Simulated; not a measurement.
# What AlPt (Pm-3m) distorts into, part 2 of 3

Wanted: the energy along a soft mode of AlPt (Pm-3m) and the structure at the end.

DFT LDA, scalar-relativistic, plane waves, PAW.

So far, highest frequency on the path or at a solved wavevector (cm⁻¹): step 2 (response at finite wavevector) 358. Also lowest frequency on the path (cm⁻¹): step 2 -31.8.

## Step 6: Relaxing from the distorted cell

Starting from the lowest point found, all atoms and the cell are let go, so that strain and other modes of the same symmetry can join in.

The input, input.yaml:

```yaml
crystal:
  lattice:
    - [3.038675417, 0.0, 0.0]
    - [0.0, 3.038675417, -3.038675417]
    - [0.0, 6.077350834, 6.077350834]
  atoms:
    - { symbol: Al, position: [0.0, 0.5, 0.25] }
    - { symbol: Al, position: [0.0, -0.0270180727, 0.5] }
    - { symbol: Al, position: [0.0, 0.5, 0.75] }
    - { symbol: Al, position: [0.0, 0.0270180727, 0.0] }
    - { symbol: Pt, position: [0.5, 0.0, 0.25] }
    - { symbol: Pt, position: [0.5, 0.467421677, 0.5] }
    - { symbol: Pt, position: [0.5, 0.0, 0.75] }
    - { symbol: Pt, position: [0.5, 0.532578323, 0.0] }
kpoints:
  mp_grid: { grid: [12, 8, 4] }
hamiltonian:
  xc: lda
scf:
  occupations: { method: methfessel_paxton, width: 0.2 }
output:
  forces: true
  stress: true
  eigenvalues: true
relax:
  adjacent_minimum: "off"
  f_tol: 0.002
  max_steps: 120
  cell: { stress_tol: 0.03 }
```

On the command line:

```console
> dft run input.yaml --threads 4 --pin off --max-ram 7168MiB --backend cpu --events-out ev --progress --plain --runs-dir out
```

Numbers of over 12 decimals in the logs are rounded to 6 here.

The log of the run:

```text
[...]
Crystal: 8 atoms, lattice volume = 112.231 Å³
Basis set: ecut = 420 eV, 2165 PW (Γ)
Bands: 51, of which v1, the nominal top of the filled ones, is band 42 counted from 1 (41 counted from 0)
Symmetry: 8 space group operations
[...]
k-points: 105 of 384
[...]
SCF iter   1: F=—  HF=-51039.093721 eV  |F-HF|=—  |Δ(HF+E_count)|=         —  Δρ=4.49e-3  dr2=8.05e-3  ethr=1.77e-3  ⟨swp⟩=7.9  Hψ=21625  notcnv=0
[...]
SCF iter   7: F=-51039.093182 eV  HF=-51039.093182 eV  |F-HF|=1.60e-8  |Δ(HF+E_count)|=   4.81e-8  S|Δr|=    0.00e0  Δρ=5.65e-6  dr2=2.81e-8  ethr=1.19e-10  ⟨swp⟩=9.1  Hψ=20068  notcnv=0
SCF 1 converged in 7 iterations: F = -51039.093182 eV  dr2 = 2.81e-8
[...]
relax step   1: F+E_penalty+E_count = -51039.09318157 eV  Δ(F+E_penalty+E_count) = +0.000e0 eV  max|allowed force component| = 7.480e-3 eV/Å  Δτ_max = 0.0000 Å  P = -0.040 GPa  Ω = 112.231 Å³  (7 SCF iters, dr2 threshold 1.00e-7 eV, accepted)
Crystal: 8 atoms, lattice volume = 112.189 Å³
Basis set: ecut = 420 eV, 2157 PW (Γ)
[...]
iter 1 solved again at ethr=9.57e-7 eV; its pass at ethr=3.10e-3 eV (dr2=8.04e-4 eV) is discarded
[...]
SCF iter   4: F=-51039.095827 eV  HF=-51039.095827 eV  |F-HF|=2.68e-7  |Δ(HF+E_count)|=   5.46e-7  S|Δr|=    0.00e0  Δρ=1.89e-5  dr2=4.44e-7  ethr=6.92e-10  ⟨swp⟩=5.9  Hψ=21323  notcnv=0
SCF 2 converged in 4 iterations: F = -51039.095827 eV  dr2 = 4.44e-7
[...]
relax step   2: F+E_penalty+E_count = -51039.09582707 eV  Δ(F+E_penalty+E_count) = -2.646e-3 eV  max|allowed force component| = 6.643e-3 eV/Å  Δτ_max = 0.0051 Å  P = +0.021 GPa  Ω = 112.189 Å³  energy of the carried Pulay correction = +1.435e-5 eV  (4 SCF iters, dr2 threshold 5.81e-7 eV, accepted)
Crystal: 8 atoms, lattice volume = 112.195 Å³
[...]
SCF iter   4: F=-51039.098357 eV  HF=-51039.098358 eV  |F-HF|=1.65e-7  |Δ(HF+E_count)|=   4.29e-7  S|Δr|=    0.00e0  Δρ=1.37e-5  dr2=2.49e-7  ethr=6.49e-10  ⟨swp⟩=6.1  Hψ=21468  notcnv=0
SCF 3 converged in 4 iterations: F = -51039.098357 eV  dr2 = 2.49e-7
relax step   3: F+E_penalty+E_count = -51039.09835750 eV  Δ(F+E_penalty+E_count) = -2.530e-3 eV  max|allowed force component| = 9.495e-3 eV/Å  Δτ_max = 0.0054 Å  P = -0.003 GPa  Ω = 112.195 Å³  energy of the carried Pulay correction = +1.226e-5 eV  (4 SCF iters, dr2 threshold 5.45e-7 eV, accepted)
[... from here on, the SCF cycles and remarks between the steps are left out ...]
relax step   4: F+E_penalty+E_count = -51039.10253669 eV  Δ(F+E_penalty+E_count) = -4.179e-3 eV  max|allowed force component| = 1.873e-2 eV/Å  Δτ_max = 0.0560 Å  P = +0.280 GPa  Ω = 112.029 Å³  energy of the carried Pulay correction = +6.870e-5 eV  (6 SCF iters, dr2 threshold 3.13e-7 eV, accepted)
relax step   5: F+E_penalty+E_count = -51039.10252891 eV  Δ(F+E_penalty+E_count) = +7.775e-6 eV  max|allowed force component| = 6.422e-2 eV/Å  Δτ_max = 0.0993 Å  P = -0.399 GPa  Ω = 112.307 Å³  energy of the carried Pulay correction = -2.565e-5 eV  (6 SCF iters, dr2 threshold 4.08e-7 eV, accepted)
relax step   6: F+E_penalty+E_count = -51039.10520513 eV  Δ(F+E_penalty+E_count) = -2.676e-3 eV  max|allowed force component| = 1.294e-2 eV/Å  Δτ_max = 0.0665 Å  P = -0.419 GPa  Ω = 112.361 Å³  energy of the carried Pulay correction = -4.410e-5 eV  (5 SCF iters, dr2 threshold 8.00e-7 eV, accepted)
relax step   7: F+E_penalty+E_count = -51039.10706787 eV  Δ(F+E_penalty+E_count) = -1.863e-3 eV  max|allowed force component| = 8.008e-3 eV/Å  Δτ_max = 0.0232 Å  P = +0.069 GPa  Ω = 112.075 Å³  energy of the carried Pulay correction = +5.311e-5 eV  (5 SCF iters, dr2 threshold 5.66e-7 eV, accepted)
relax step   8: F+E_penalty+E_count = -51039.10785877 eV  Δ(F+E_penalty+E_count) = -7.909e-4 eV  max|allowed force component| = 2.278e-2 eV/Å  Δτ_max = 0.0194 Å  P = +0.066 GPa  Ω = 112.042 Å³  energy of the carried Pulay correction = +6.408e-5 eV  (6 SCF iters, dr2 threshold 6.85e-8 eV, accepted)
relax step   9: F+E_penalty+E_count = -51039.11382703 eV  Δ(F+E_penalty+E_count) = -5.968e-3 eV  max|allowed force component| = 3.764e-2 eV/Å  Δτ_max = 0.0190 Å  P = +0.054 GPa  Ω = 111.985 Å³  energy of the carried Pulay correction = +8.365e-5 eV  (6 SCF iters, dr2 threshold 9.69e-8 eV, accepted)
relax step  10: F+E_penalty+E_count = -51039.02081833 eV  Δ(F+E_penalty+E_count) = +9.301e-2 eV  max|allowed force component| = 7.440e-2 eV/Å  Δτ_max = 0.0975 Å  P = +1.499 GPa  Ω = 111.589 Å³  energy of the carried Pulay correction = +2.186e-4 eV  (7 SCF iters, dr2 threshold 8.00e-7 eV, rejected (line search))
relax step  11: F+E_penalty+E_count = -51039.11961342 eV  Δ(F+E_penalty+E_count) = -5.786e-3 eV  max|allowed force component| = 1.007e-2 eV/Å  Δτ_max = 0.0040 Å  P = -0.129 GPa  Ω = 112.050 Å³  energy of the carried Pulay correction = +6.146e-5 eV  (9 SCF iters, accepted)
relax step  12: F+E_penalty+E_count = -51039.12873216 eV  Δ(F+E_penalty+E_count) = -9.119e-3 eV  max|allowed force component| = 5.001e-3 eV/Å  Δτ_max = 0.0098 Å  P = -0.200 GPa  Ω = 112.051 Å³  energy of the carried Pulay correction = +6.129e-5 eV  (5 SCF iters, dr2 threshold 8.00e-7 eV, accepted)
relax step  13: F+E_penalty+E_count = -51039.03560580 eV  Δ(F+E_penalty+E_count) = +9.313e-2 eV  max|allowed force component| = 7.483e-2 eV/Å  Δτ_max = 0.0251 Å  P = +1.721 GPa  Ω = 111.574 Å³  energy of the carried Pulay correction = +2.234e-4 eV  (6 SCF iters, dr2 threshold 8.00e-7 eV, rejected (line search))
relax step  14: F+E_penalty+E_count = -51039.14140736 eV  Δ(F+E_penalty+E_count) = -1.268e-2 eV  max|allowed force component| = 1.211e-2 eV/Å  Δτ_max = 0.0186 Å  P = +0.068 GPa  Ω = 111.905 Å³  energy of the carried Pulay correction = +1.108e-4 eV  (9 SCF iters, accepted)
relax step  15: F+E_penalty+E_count = -51039.14076374 eV  Δ(F+E_penalty+E_count) = +6.436e-4 eV  max|allowed force component| = 2.114e-2 eV/Å  Δτ_max = 0.0337 Å  P = -0.674 GPa  Ω = 112.266 Å³  energy of the carried Pulay correction = -1.188e-5 eV  (6 SCF iters, dr2 threshold 2.52e-7 eV, rejected (line search))
relax step  16: F+E_penalty+E_count = -51039.14231064 eV  Δ(F+E_penalty+E_count) = -9.033e-4 eV  max|allowed force component| = 1.677e-3 eV/Å  Δτ_max = 0.0168 Å  P = +0.034 GPa  Ω = 111.913 Å³  energy of the carried Pulay correction = +1.082e-4 eV  (9 SCF iters, accepted)
relax step  17: F+E_penalty+E_count = -51039.14231580 eV  Δ(F+E_penalty+E_count) = -5.165e-6 eV  max|allowed force component| = 9.231e-4 eV/Å  Δτ_max = 0.0019 Å  P = -0.004 GPa  Ω = 111.927 Å³  energy of the carried Pulay correction = +1.034e-4 eV  (5 SCF iters, dr2 threshold 1.83e-8 eV, accepted)
relax step  18: F+E_penalty+E_count = -51039.14231878 eV  Δ(F+E_penalty+E_count) = -2.978e-6 eV  max|allowed force component| = 1.694e-4 eV/Å  Δτ_max = 0.0008 Å  P = -0.001 GPa  Ω = 111.928 Å³  energy of the carried Pulay correction = +1.031e-4 eV  (5 SCF iters, dr2 threshold 2.51e-9 eV, accepted)
relax step  19: F+E_penalty+E_count = -51039.14485734 eV  Δ(F+E_penalty+E_count) = -2.539e-3 eV  max|allowed force component| = 5.651e-4 eV/Å  Δτ_max = 0.0000 Å  P = +0.046 GPa  Ω = 111.928 Å³  stress off target by 9.89e-2 GPa  SCF on the basis re-selected at this cell (its energy is not comparable with the rows above)  (6 SCF iters)
relax step  20: F+E_penalty+E_count = -51039.14486474 eV  Δ(F+E_penalty+E_count) = -7.395e-6 eV  max|allowed force component| = 4.035e-4 eV/Å  Δτ_max = 0.0018 Å  P = -0.020 GPa  Ω = 111.962 Å³  energy of the carried Pulay correction = -1.183e-5 eV  (5 SCF iters, dr2 threshold 2.45e-8 eV, accepted)
relax step  21: F+E_penalty+E_count = -51039.14486946 eV  Δ(F+E_penalty+E_count) = -4.717e-6 eV  max|allowed force component| = 4.859e-5 eV/Å  Δτ_max = 0.0004 Å  P = -0.000 GPa  Ω = 111.953 Å³  energy of the carried Pulay correction = -8.318e-6 eV  (4 SCF iters, dr2 threshold 2.35e-9 eV, accepted)
[...]
SCF iter   1: F=—  HF=-51039.144880 eV  |F-HF|=—  |Δ(HF+E_count)|=         —  Δρ=1.42e-6  dr2=1.72e-9  ethr=1.35e-7  ⟨swp⟩=3.0  Hψ=34673  notcnv=0
eigensolver tolerance schedule: the retry pair's looser diagonalisation over-reported the residual by 65813.77 of it (diagonalisation noise at an unbounded share of the residual, at the tolerance the schedule requests for it); recorded, not acted on — ethr = c·dr2/N_el stays at c = 1.0e-1
SCF iter   2: F=—  HF=-51039.144877 eV  |F-HF|=—  |Δ(HF+E_count)|=   2.76e-6  S|Δr|=    0.00e0  Δρ=8.25e-7  dr2=5.65e-10  ethr=2.05e-12  ⟨swp⟩=2.9  Hψ=11009  notcnv=0
[...]
SCF iter   4: F=-51039.144877 eV  HF=-51039.144877 eV  |F-HF|=7.28e-12  |Δ(HF+E_count)|=  1.46e-11  S|Δr|=    0.00e0  Δρ=8.35e-8  dr2=4.10e-12  ethr=1.00e-12  ⟨swp⟩=6.0  Hψ=24904  notcnv=0
SCF 22 converged in 4 iterations: F = -51039.144877 eV  dr2 = 4.10e-12
relax step  22: F+E_penalty+E_count = -51039.14487706 eV  Δ(F+E_penalty+E_count) = -7.603e-6 eV  max|allowed force component| = 4.459e-5 eV/Å  Δτ_max = 0.0000 Å  P = +0.000 GPa  Ω = 111.953 Å³  stress off target by 4.88e-4 GPa  SCF on the basis re-selected at this cell (its energy is not comparable with the rows above)  (4 SCF iters)
[...]
SCF converged after 4 iterations
[...]
Free energy (F): -51039.144877 eV
[...]
Internal energy: -51039.146637 eV  (E = F + TS)
E sigma→0 (E₀):  -51039.145317 eV
Entropy (-TS):   0.001760 eV (0.220 meV/atom)
Fermi energy:    17.940173 eV
[...]
--- Forces (eV/Å), atoms counted from 1 ---
  atom   1  Al     0.00000000     0.00000000    -0.00000000
  atom   2  Al     0.00000000    -0.00004459     0.00004459
  atom   3  Al     0.00000000     0.00000000     0.00000000
  atom   4  Al    -0.00000000     0.00004459    -0.00004459
  atom   5  Pt     0.00000000     0.00000000    -0.00000000
  atom   6  Pt    -0.00000000    -0.00001938     0.00001938
  atom   7  Pt     0.00000000     0.00000000     0.00000000
  atom   8  Pt     0.00000000     0.00001938    -0.00001938
  max |Σ_I F_I| component: 1.27e-29 eV/Å
--- Stress (GPa, compression-positive) ---
       -0.000488       0.000000      -0.000000
        0.000000       0.000271      -0.000044
       -0.000000      -0.000044       0.000271
  P = ⅓ Tr σ = 0.0000 GPa (0.000 kbar)
--- Band table (eV; the first three rows and the last of 105) ---
  k-point 0: bands = [... 38 lower, 15.4385, 15.5140, 15.6224, 16.8582, 17.3722, 18.3000, 19.1998, 19.4761, ... 5 higher]
  k-point 1: bands = [... 38 lower, 15.4365, 15.4902, 15.8968, 16.8495, 17.5375, 18.2418, 19.3909, 19.4980, ... 5 higher]
  k-point 2: bands = [... 38 lower, 15.4494, 15.4494, 16.4172, 16.4172, 18.0011, 18.0011, 19.5268, 19.5268, ... 5 higher]
  k-point 104: bands = [... 38 lower, 16.0909, 16.0909, 17.3548, 17.3548, 17.5611, 17.5611, 20.0751, 20.0751, ... 5 higher]
--- Relaxed structure (20 steps of the walk, 17 accepted, 2 SCFs on fresh bases) ---
  F+E_penalty+E_count = -51039.14487706 eV   max|allowed force component| = 4.459e-5 eV/Å   (the final SCF, on the basis selected at the relaxed cell)
  cell:  # Å, volume = 111.9525 Å³
    - [2.775935, 0, 0]
    - [0, 3.207028, -3.207028]
    - [0, 6.287700, 6.287700]
  atoms:
    - { symbol: Al, position: [0, 0.5, 0.250000] }
    - { symbol: Al, position: [0, -0.075659, 0.500000] }
    - { symbol: Al, position: [0, 0.500000, 0.750000] }
    - { symbol: Al, position: [0, 0.075659, 0.0] }
    - { symbol: Pt, position: [0.5, 0.0, 0.250000] }
    - { symbol: Pt, position: [0.5, 0.422990, 0.500000] }
    - { symbol: Pt, position: [0.5, 0.0, 0.750000] }
    - { symbol: Pt, position: [0.5, 0.577010, 0.0] }
```

Wall time 5.1 min (4 threads of Arm Neoverse N1, shared host); peak memory 0.88 GiB; 20 min of CPU time.

Relaxation path:

```csv
step,energy less that of the first step (eV),largest force component (eV/Å),pressure (GPa),volume (Å³)
1,0.0000,0.0075,-0.04,112.23
2,-0.0026,0.0066,0.02,112.19
3,-0.0052,0.0095,0.00,112.19
4,-0.0094,0.0187,0.28,112.03
5,-0.0093,0.0642,-0.40,112.31
6,-0.0120,0.0129,-0.42,112.36
7,-0.0139,0.0080,0.07,112.07
8,-0.0147,0.0228,0.07,112.04
9,-0.0206,0.0376,0.05,111.98
10,0.0724,0.0744,1.50,111.59
11,-0.0264,0.0101,-0.13,112.05
12,-0.0356,0.0050,-0.20,112.05
13,0.0576,0.0748,1.72,111.57
14,-0.0482,0.0121,0.07,111.91
15,-0.0476,0.0211,-0.67,112.27
16,-0.0491,0.0017,0.03,111.91
17,-0.0491,0.0009,0.00,111.93
18,-0.0491,0.0002,0.00,111.93
19*,-0.0517,0.0006,0.05,111.93
20,-0.0517,0.0004,-0.02,111.96
21,-0.0517,0.0000,0.00,111.95
22*,-0.0517,0.0000,0.00,111.95
```

Relaxation steps marked * repeat the geometry before them on a plane-wave basis chosen anew for their cell, so energy and pressure can jump there. Relaxation steps 10, 13, 15 were tried and not accepted.

Forces are held to the 8 operations that the run works with; a distortion that breaks them can't arise in this run.

```csv
cell as run,before,after,change
a (Å),3.039,2.776,-8.6 %
b (Å),4.297,4.535,+5.5 %
c (Å),8.595,8.892,+3.5 %
volume (Å³/atom),14.03,13.99,-0.2 %
```

The atoms that moved most (Å, as changes of fractional coordinates times the final cell):

```csv
atom,dx,dy,dz,length
Al2,0.000,-0.156,0.156,0.221
Al4,0.000,0.156,-0.156,0.221
Pt8,0.000,0.142,-0.142,0.202
Pt6,0.000,-0.142,0.142,0.202
```

Final coordinates:

```cif
data_structure
_symmetry_space_group_name_H-M 'P 1'
_symmetry_Int_Tables_number 1
_cell_length_a 2.7759
_cell_length_b 4.5354
_cell_length_c 8.8922
_cell_angle_alpha 90.000
_cell_angle_beta 90.000
_cell_angle_gamma 90.000
_cell_volume 111.95
loop_
_atom_site_label
_atom_site_type_symbol
_atom_site_fract_x
_atom_site_fract_y
_atom_site_fract_z
_atom_site_occupancy
Al1 Al 0.00000 0.50000 0.25000 1
Al2 Al 0.00000 0.92434 0.50000 1
Al3 Al 0.00000 0.50000 0.75000 1
Al4 Al 0.00000 0.07566 0.00000 1
Pt5 Pt 0.50000 0.00000 0.25000 1
Pt6 Pt 0.50000 0.42299 0.50000 1
Pt7 Pt 0.50000 0.00000 0.75000 1
Pt8 Pt 0.50000 0.57701 0.00000 1
```

This step gave:

```yaml
pressure: 1.81e-5 GPa
volume_per_atom: 13.99 Å³
```

The distorted start has space group Pmma; the relaxation ends in Pmma.

## Step 7: The new phase in its own primitive cell

The relaxed structure is symmetrised, reduced to its primitive cell and relaxed tightly, as its phonons need.

The input, input.yaml:

```yaml
crystal:
  lattice:
    - [8.89215009, 0.0, 0.0]
    - [0.0, 2.7759353512, 0.0]
    - [0.0, 0.0, 4.5354223964]
  atoms:
    - { symbol: Al, position: [0.0, 0.0, 0.5] }
    - { symbol: Al, position: [0.25, 0.0, 0.9243405165] }
    - { symbol: Al, position: [0.5, 0.0, 0.5] }
    - { symbol: Al, position: [0.75, 0.0, 0.0756594835] }
    - { symbol: Pt, position: [0.0, 0.5, 0.0] }
    - { symbol: Pt, position: [0.25, 0.5, 0.4229895797] }
    - { symbol: Pt, position: [0.5, 0.5, 0.0] }
    - { symbol: Pt, position: [0.75, 0.5, 0.5770104203] }
kpoints:
  mp_grid: { grid: [4, 12, 8] }
hamiltonian:
  xc: lda
scf:
  occupations: { method: methfessel_paxton, width: 0.2 }
output:
  forces: true
  stress: true
  eigenvalues: true
relax:
  adjacent_minimum: "off"
  f_tol: 0.001
  max_steps: 60
  cell: { stress_tol: 0.01 }
```

The log of the run:

```text
[...]
Crystal: 8 atoms, lattice volume = 111.953 Å³
Basis set: ecut = 420 eV, 2195 PW (Γ)
Bands: 51, of which v1, the nominal top of the filled ones, is band 42 counted from 1 (41 counted from 0)
Symmetry: 8 space group operations
[...]
k-points: 105 of 384
[...]
- [0.0, 2.7759353512, 0.0]
    - [0.0, 0.0, 4.5354223964]
  atoms:
    - { symbol: Al, position: [0.0, 0.0, 0.500000] }
    - { symbol: Al, position: [0.25, 0.0, 0.9243405165] }
    - { symbol: Al, position: [0.5, 0.0, 0.500000] }
    - { symbol: Al, position: [0.750000, 0.0, 0.0756594835] }
    - { symbol: Pt, position: [0.0, 0.5, 0.0] }
    - { symbol: Pt, position: [0.25, 0.5, 0.422990] }
    - { symbol: Pt, position: [0.5, 0.5, 0.0] }
    - { symbol: Pt, position: [0.750000, 0.5, 0.5770104203] }
[key lines of the parts left out:]
SCF converged after 6 iterations
Free energy (F): -51039.144877 eV
Fermi energy:    17.940173 eV
P = ⅓ Tr σ = 0.0000 GPa (0.000 kbar)
```

Wall time 31 s (4 threads); peak memory 0.84 GiB; 2 min of CPU time.

Little changed from the start: no atom moved by 0.005 Å and no cell edge by 0.1 %.

Numbers from this step:

| Item | Value |
| --- | --- |
| pressure | 2.04e-5 GPa |

The largest force component left is 0.062 meV/Å and the pressure is 0.000 GPa, within the tolerances set. The cell now holds 13.99 Å³/atom.

(Part 2 of 3 ends here.)

[Logs are printed without paths, hosts, clocks, repeated set-up lines and the standing remarks that a program may print on its own settings, such as how far it seeks lower states.]

[Hosts, paths, dates, database ids (printed as entryN), source tags and the programs' standing remarks are cut or masked in the printed files.]
